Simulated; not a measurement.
**How CuI absorbs and reflects light**

Wanted: where CuI starts to absorb, how strongly, and its refractive index.

Method: DFT, PBE, plane-wave PAW, default files, scalar-relativistic, independent-particle optical response without local fields.

### 1. The starting structure

It takes space group Pc (No. 7, monoclinic). The conventional cell has a = 4.254 Å, b = 8.512 Å, c = 7.365 Å, α = 90.00°, β = 125.23°, γ = 90.00°. Nearest to I lie 4 Cu at 2.60 to 2.61 Å. I has 4 Cu at 2.60 to 2.61 Å nearest. Nearest to Cu lie 4 I at 2.60 to 2.61 Å. Nearest to Cu lie 4 I at 2.60 to 2.61 Å. Farther neighbours and most contacts between anions are not listed.

### 2. Ground state and bands

The self-consistent density comes first; it also tells whether there is a gap, which decides the occupations and the need for a Drude term.

This step: DFT, PBE, plane-wave PAW, default files, scalar-relativistic, ground state.

Input file input.yaml:

```yaml
crystal:
  lattice:
    - [4.2537394295, 0.0, 0.0]
    - [0.0, 8.51185989, 0.0]
    - [-4.2492013865, 0.0, 6.0158311103]
  atoms:
    - { symbol: I, position: [0.98761681, 0.87473816, 0.51927583] }
    - { symbol: I, position: [0.98761681, 0.12526184, 0.01927583] }
    - { symbol: I, position: [0.97567191, 0.37517429, 0.51707121] }
    - { symbol: I, position: [0.97567191, 0.62482571, 0.01707121] }
    - { symbol: Cu, position: [0.73916597, 0.87608225, 0.76957505] }
    - { symbol: Cu, position: [0.73916597, 0.12391775, 0.26957505] }
    - { symbol: Cu, position: [0.7246473, 0.37359918, 0.76697891] }
    - { symbol: Cu, position: [0.7246473, 0.62640082, 0.26697891] }
kpoints:
  mp_grid: { grid: [7, 3, 4] }
  band_path:
    path:
      - [[0.0, 0.0, 0.0], [0.0, 0.0, -0.5], [-0.49973359, 0.0, -0.00079955], [-0.5, 0.0, 0.0], [-0.5, -0.5, 0.0], [-0.50026641, -0.5, 0.00079955], [-0.5, -0.5, 0.5], [-0.5, 0.0, 0.5], [-0.50026641, 0.0, 0.00079955]]
      - [[-0.49973359, -0.5, -0.00079955], [0.0, -0.5, -0.5], [0.0, -0.5, 0.0]]
      - [[0.0, 0.0, -0.5], [0.0, -0.5, -0.5]]
    npoints: 5
scf:
  occupations: { method: fermi_dirac, width: 0.05 }
  n_extra_bands: 12
hamiltonian:
  xc: pbe
  pseudopotentials: { kind: paw }
output:
  forces: true
  stress: true
  populations: true
  write_bands: true
  write_density: true
  write_potential: true
  elf: true
  volumetric_format: npy
```

On the command line:

```bash
> dft run input.yaml --threads 4 --pin off --max-ram 8192MiB --backend cpu --events-out ev --progress --plain --runs-dir out
```

Numbers of over 12 decimals in the logs are rounded to 6 here.

The log of the run:

```text
scf.n_extra_bands = 12 over 72 filled bands (N_el = 144.0): the run solves 84 bands
Engine: dft, x86_64-unknown-linux-gnu
Pseudopotentials: kind: paw
Pseudopotential: I, paw, valence charge 17, recommended cutoff 420 eV (normal), I.paw
Pseudopotential: Cu, paw, valence charge 19, recommended cutoff 420 eV (normal), Cu.paw
Functional definition: PBE
  parameter kappa = 0.804
  parameter beta = 0.066725
  exchange = pbe_x(kappa = kappa, mu = beta*pi^2/3)
  correlation = pbe_c(beta = beta)
Crystal: 8 atoms, lattice volume = 217.817 Å³
Basis set: ecut = 420 eV, 4279 PW (Γ), exchange–correlation on 60×120×100 points (8 copies of the dense FFT grid, shifted against one another)
Bands: 84, of which v1, the nominal top of the filled ones, is band 72 counted from 1 (71 counted from 0)
Symmetry: 2 space group operations
Space group: Pc (ITA 7), of the structure as read, at distance tolerance 6.0e-5 Å
k-points: 30 of 84 (time reversal used)
Non-local potential: I, projectors of the file, l = 0: 2, l = 1: 2, l = 2: 2, l = 3: 2
Non-local potential: Cu, projectors of the file, l = 0: 3, l = 1: 2, l = 2: 3, l = 3: 1
PAW form: soft (Blöchl's): semilocal exchange-correlation on the pseudo side does not see the compensation charge
PAW one-centre angular grid: I, 590 points (default); XC on 64 Gauss nodes
PAW one-centre angular grid: Cu, 590 points (default); XC on 64 Gauss nodes
Initial density: superposition of atomic densities (neutral atoms: chi_scale 0, normalization atom), corrected by the library's trained network
Initial wavefunctions: pseudopotential atomic-orbital guess
Functional: x = pbe(κ = 0.804, μ = 0.219515), c = pbe(β = 0.066725)
SCF iter   1: F=—  HF=-56553.433226 eV  |F-HF|=—  |Δ(HF+E_count)|=         —  Δρ=1.04e-3  dr2=1.68e-3  ethr=1.77e-3  ⟨swp⟩=6.9  Hψ=10017  notcnv=0  defer=39
preconditioner: auto → Resta (q_TF=auto, 2.546 Å⁻¹)  ε∞=7.5  [insulator: Δε(μ)=1.190 eV  Ē_g=8.377 eV  σ=0.050 eV  W_gap=1.00  n_scr=56 (ndim 8)  ℏωp=21.3 eV  f_vac=0.171  D(μ)=0.00/eV (n_scr^D=0)  ε∞_Penn≈7.5]
SCF iter   2: F=—  HF=-56553.435234 eV  |F-HF|=—  |Δ(HF+E_count)|=   2.01e-3  Δρ=1.04e-3  dr2=1.45e-3  ethr=1.16e-6  ⟨swp⟩=2.8  Hψ=5260  notcnv=0  defer=64
SCF iter   3: F=—  HF=-56553.434966 eV  |F-HF|=—  |Δ(HF+E_count)|=   2.67e-4  Δρ=2.94e-4  dr2=3.48e-4  ethr=1.01e-6  ⟨swp⟩=2.0  Hψ=3126  notcnv=0  defer=64
SCF iter   4: F=—  HF=-56553.435045 eV  |F-HF|=—  |Δ(HF+E_count)|=   7.93e-5  Δρ=1.54e-4  dr2=6.25e-5  ethr=2.42e-7  ⟨swp⟩=2.0  Hψ=3414  notcnv=0  defer=64
SCF iter   5: F=—  HF=-56553.435037 eV  |F-HF|=—  |Δ(HF+E_count)|=   8.24e-6  Δρ=8.04e-5  dr2=1.88e-5  ethr=4.34e-8  ⟨swp⟩=2.0  Hψ=3360  notcnv=0  defer=64
SCF iter   6: F=—  HF=-56553.435051 eV  |F-HF|=—  |Δ(HF+E_count)|=   1.34e-5  Δρ=1.97e-5  dr2=1.53e-6  ethr=1.31e-8  ⟨swp⟩=2.0  Hψ=3468  notcnv=0  defer=64
SCF iter   7: F=—  HF=-56553.435053 eV  |F-HF|=—  |Δ(HF+E_count)|=   2.79e-6  Δρ=2.36e-5  dr2=6.99e-7  ethr=1.06e-9  ⟨swp⟩=2.9  Hψ=4375  notcnv=0  defer=64
SCF iter   8: F=—  HF=-56553.435054 eV  |F-HF|=—  |Δ(HF+E_count)|=   2.61e-7  Δρ=2.75e-5  dr2=9.86e-7  ethr=4.85e-10  ⟨swp⟩=2.0  Hψ=4434  notcnv=0  defer=64
SCF iter   9: F=—  HF=-56553.435053 eV  |F-HF|=—  |Δ(HF+E_count)|=   2.23e-7  Δρ=8.62e-6  dr2=1.14e-7  ethr=4.85e-10  ⟨swp⟩=2.0  Hψ=3107  notcnv=0  defer=64
SCF iter  10: F=-56553.435053 eV  HF=-56553.435053 eV  |F-HF|=8.08e-10  |Δ(HF+E_count)|=   2.09e-8  Δρ=8.92e-7  dr2=1.18e-9  ethr=6.94e-11  ⟨swp⟩=14.9  Hψ=17971  notcnv=0
SCF 1 converged in 10 iterations: F = -56553.435053 eV  dr2 = 1.18e-9
  greatest PAW one-centre occupation: 1.000 electrons in one spin orbital (limit 2), on the Cu atom at site 7 (counted from 0), in its partial waves of l = 0
NSCF: frozen V_eff on 58 k-points
SCF converged after 10 iterations
Free energy (F): -56553.435053 eV
Harris-Foulkes:  -56553.435053 eV  (|F-HF|=8.08e-10)
Internal energy: -56553.435053 eV  (E = F + TS)
E sigma→0 (E₀):  -56553.435053 eV
Entropy (-TS):   -0.000000 eV (-0.000 meV/atom)
Fermi energy:    9.118394 eV
--- Per-component energies (eV) ---
  E_band       = -3433.008104
  E_kinetic    = 1959.220581
  E_local      = -30270.331098  (includes V_loc(G=0)·N_el)
  E_nonlocal   = 1252.776842
  E_hartree    = 14079.193946
  E_xc         = -862.102949
  E_vxc        = -965.777287  (∫ρ·V_xc dr)
  E_paw        = -25967.690710  (= ΣΔE_a)
  E_vpaw       = -3567.290219  (= ΣTr[D̂ρ^β])
  E_aug_tail   = 0.000946  (compensation charges beyond the density's cutoff)
  E_ewald      = -16744.502612
  E_smearing   = -0.000000  (= −TS)
  E_closure    = 0.000000  (closes the sum)
  Σ components = -56553.435053   (vs F -56553.435053, Δ=0.00e0)
--- Forces (eV/Å), atoms counted from 1 ---
  atom   1  I     -0.00945237     0.00208035    -0.00469664
  atom   2  I     -0.00945237    -0.00208035    -0.00469664
  atom   3  I      0.01897703     0.00837727     0.00485371
  atom   4  I      0.01897703    -0.00837727     0.00485371
  atom   5  Cu    -0.01387357    -0.01354433    -0.00554396
  atom   6  Cu    -0.01387357     0.01354433    -0.00554396
  atom   7  Cu     0.00434881     0.02112529     0.00538698
  atom   8  Cu     0.00434881    -0.02112529     0.00538698
  max |Σ_I F_I| component: 1.89e-7 eV/Å
--- Stress (GPa, compression-positive) ---
        1.314599      -0.000000      -0.035876
       -0.000000       1.296754       0.000000
       -0.035876       0.000000       1.303237
  P = ⅓ Tr σ = 1.3049 GPa (13.049 kbar)
--- Band table (eV; the first three rows and the last of 30) ---
  k-point 0: bands = [... 68 lower, 7.7787, 8.4913, 8.4922, 8.4941, 9.6752, 11.1542, 11.3791, 11.9765, ... 8 higher]
  k-point 1: bands = [... 68 lower, 7.7634, 7.9174, 8.1716, 8.1724, 10.7138, 11.2518, 11.2999, 11.3002, ... 8 higher]
  k-point 2: bands = [... 68 lower, 7.7483, 7.7483, 7.7495, 7.7495, 10.6539, 10.6539, 11.7149, 11.7149, ... 8 higher]
  k-point 29: bands = [... 68 lower, 7.1829, 7.3700, 7.3838, 7.5405, 11.5274, 11.5615, 11.7012, 12.0890, ... 8 higher]
--- Löwdin populations: 8 sites ---
  site symbol       q [e]
     0      I     17.2663
     1      I     17.2663
     2      I     17.2697
     3      I     17.2697
     4     Cu     18.5473
     5     Cu     18.5473
     6     Cu     18.5475
     7     Cu     18.5475
  spilling = 0.005127 (of n_electrons = 144.000000)
```

Elapsed: 25 s, on 4 threads of AMD EPYC 9R14 (Zen 4), shared host; peak memory 1.4 GiB; 75 s of CPU time.

Reading the cycles: dr2 is the Hartree energy of the density residual (eV), the measure of convergence; HF is the Harris–Foulkes estimate of the energy, which meets the free energy F at convergence.

This step gave:

- free energy: -56553.4351 eV
- Fermi energy: 9.118 eV
- gap by band count: 1.181 eV
- electrons: 144
- symmetry operations: 2
- pressure: 1.305 GPa
- volume: 217.8 Å³
- gap on the path: 1.181 eV
- least direct gap on the path: 1.181 eV

There is a gap, 1.18 eV on the path, so no carriers' term is needed. The cell is left with a pressure of 1.3 GPa and forces up to 0.02 eV/Å, as it stands unrelaxed at this level.

The electronic bands at the labelled points (eV, zero at the Fermi level; v1 is the highest filled band, c1 the lowest empty one):

```csv
point,v4,v3,v2,v1,c1,c2,c3,c4
Γ,-1.34,-0.63,-0.63,-0.62,0.56,2.04,2.26,2.86
0.60 of the way,-1.36,-1.33,-1.06,-1.06,1.88,1.98,1.98,2.20
Y,-1.37,-1.37,-1.37,-1.37,1.53,1.53,2.60,2.60
0.60 of the way,-1.44,-1.44,-1.40,-1.40,2.02,2.02,3.21,3.21
H,-1.37,-1.37,-1.37,-1.37,1.53,1.53,3.94,3.94
0.40 of the way,-1.37,-1.37,-1.37,-1.37,1.53,1.53,3.94,3.94
C,-1.37,-1.37,-1.37,-1.37,1.53,1.53,3.94,3.94
0.40 of the way,-1.55,-1.54,-1.43,-1.43,1.86,1.87,3.65,3.65
E,-1.69,-1.69,-1.68,-1.67,2.88,2.90,2.91,2.92
0.40 of the way,-1.69,-1.69,-1.68,-1.67,2.88,2.90,2.91,2.92
M1,-1.69,-1.69,-1.68,-1.67,2.88,2.90,2.91,2.92
0.40 of the way,-1.79,-1.78,-1.77,-1.77,2.57,2.59,2.60,2.62
A,-1.86,-1.86,-1.84,-1.84,2.85,2.85,2.89,2.89
0.40 of the way,-2.05,-2.05,-1.61,-1.61,2.33,2.33,2.60,2.60
X,-2.08,-2.08,-1.34,-1.34,2.04,2.04,2.26,2.26
0.40 of the way,-1.82,-1.81,-1.35,-1.35,2.37,2.38,2.50,2.50
H1,-1.37,-1.37,-1.37,-1.37,1.53,1.53,3.94,3.94
jump to M,-1.69,-1.69,-1.68,-1.67,2.88,2.90,2.91,2.92
0.40 of the way,-1.43,-1.42,-1.41,-1.41,2.84,2.86,2.86,2.88
D,-1.42,-1.42,-1.40,-1.40,2.21,2.21,2.23,2.23
0.60 of the way,-1.04,-1.04,-0.94,-0.94,1.69,1.69,2.52,2.53
Z,-1.27,-1.26,-0.81,-0.80,1.91,1.92,2.44,2.45
jump to Y,-1.37,-1.37,-1.37,-1.37,1.53,1.53,2.60,2.60
0.40 of the way,-1.39,-1.39,-1.38,-1.38,1.67,1.67,2.61,2.61
D,-1.42,-1.42,-1.40,-1.40,2.21,2.21,2.23,2.23
```

Electrostatic potential energy in the ac plane at fractional y = 0.124, with atoms of I and Cu within 0.2 Å of it. With pseudopotentials it is smooth inside the atoms' cores, unlike the true potential.

Ten even steps from '_' (-39 eV) to '@' (13 eV), each cell a mean:
```
%%++**%%@@@@@@@@@@%%++++%%@@
++**%%@@@@@@@@@@@@##++++****
##%%@@@@@@@@@@@@@@##**++++++
@@@@@@@@@@@@@@@@@@%%######%%
@@@@@@@@@@@@@@@@@@@@%%%%@@@@
@@@@@@@@@@@@@@@@@@@@@@@@@@@@
@@@@@@@@@@@@@@@@@@@@@@@@@@@@
@@@@@@@@@@@@@@@@@@@@@@@@@@@@
@@@@@@@@@@@@@@@@@@@@@@@@@@@@
@@@@@@@@@@@@@@@@@@@@@@@@@@@@
@@@@@@@@@@@@@@@@@@@@@@@@@@@@
@@@@@@@@@@@@@@@@@@@@@@@@@@@@
@@@@@@@@@@@@@@@@@@@@@@@@@@@@
%%@@@@@@@@@@@@@@@@@@@@%%####
%%@@@@@@@@@@@@@@@@%%**==--++
%%@@@@@@@@@@@@@@%%++..____--
%%@@@@@@@@@@@@%%++..______==
@@@@@@@@@@@@@@##::______::##
%%%%%%%%%%%%%%++..____..**%%
##**++**##%%%%++::..--**%%%%
++++++++##%%%%##****##%%##**
%%%%**++##%%@@%%%%%%%%##++**
@@@@**++%%@@@@@@@@@@%%++**@@
@@%%++**%%@@@@@@@@%%**++%%@@
```
Atoms in or near the plane, at fractional coordinates: I at (0.99, 0.02), Cu at (0.74, 0.27).

Valence density in the ac plane at fractional y = 0.124, with atoms of I and Cu within 0.2 Å of it. It is the smooth field of the valence electrons, not physical close to the nuclei.

Values in e/Å³, 24 rows by 14 columns, each cell a mean:
```
 7  2  1  0  0  0  0  0  0  0  1  3  9 12
 2  1  0  0  0  0  0  0  0  0  1  2  4  4
 1  0  0  0  0  0  0  0  0  0  1  1  1  1
 0  0  0  0  0  0  0  0  0  0  0  1  1  0
 0  0  0  0  0  0  0  0  0  0  0  0  0  0
 0  0  0  0  0  0  0  0  0  0  0  0  0  0
 0  0  0  0  0  0  0  0  0  0  0  0  0  0
 0  0  0  0  0  0  0  0  0  0  0  0  0  0
 0  0  0  0  0  0  0  0  0  0  0  0  0  0
 0  0  0  0  0  0  0  0  0  0  0  0  0  0
 0  0  0  0  0  0  0  0  0  0  0  0  0  0
 0  0  0  0  0  0  0  0  0  0  0  0  0  0
 0  0  0  0  0  0  0  0  0  0  0  0  0  0
 0  0  0  0  0  0  0  0  0  0  0  0  1  0
 0  0  0  0  0  0  0  0  0  0  1  2  2  1
 0  0  0  0  0  0  0  0  0  2  7 14  8  2
 0  0  0  0  0  0  0  0  1 10 34 35 10  2
 0  0  0  0  0  0  0  1  5 26 50 28  5  1
 0  0  0  0  0  0  0  1  6 20 20  7  1  0
 1  1  1  1  1  0  0  1  3  5  3  1  0  0
 2  2  2  1  1  0  0  1  1  1  1  0  1  1
 8  8  4  1  1  0  0  0  0  0  0  0  1  3
16 12  4  1  0  0  0  0  0  0  0  1  4 11
16  8  2  1  0  0  0  0  0  0  1  2  8 16
```
Atoms in or near the plane, at fractional coordinates: I at (0.99, 0.02), Cu at (0.74, 0.27).

(Continued in part 2 of 2.)

[Logs are printed without paths, hosts, clocks, repeated set-up lines and the standing remarks that a program may print on its own settings, such as how far it seeks lower states.]

[Hosts, paths, dates, database ids (printed as entryN), source tags and the programs' standing remarks are cut or masked in the printed files.]
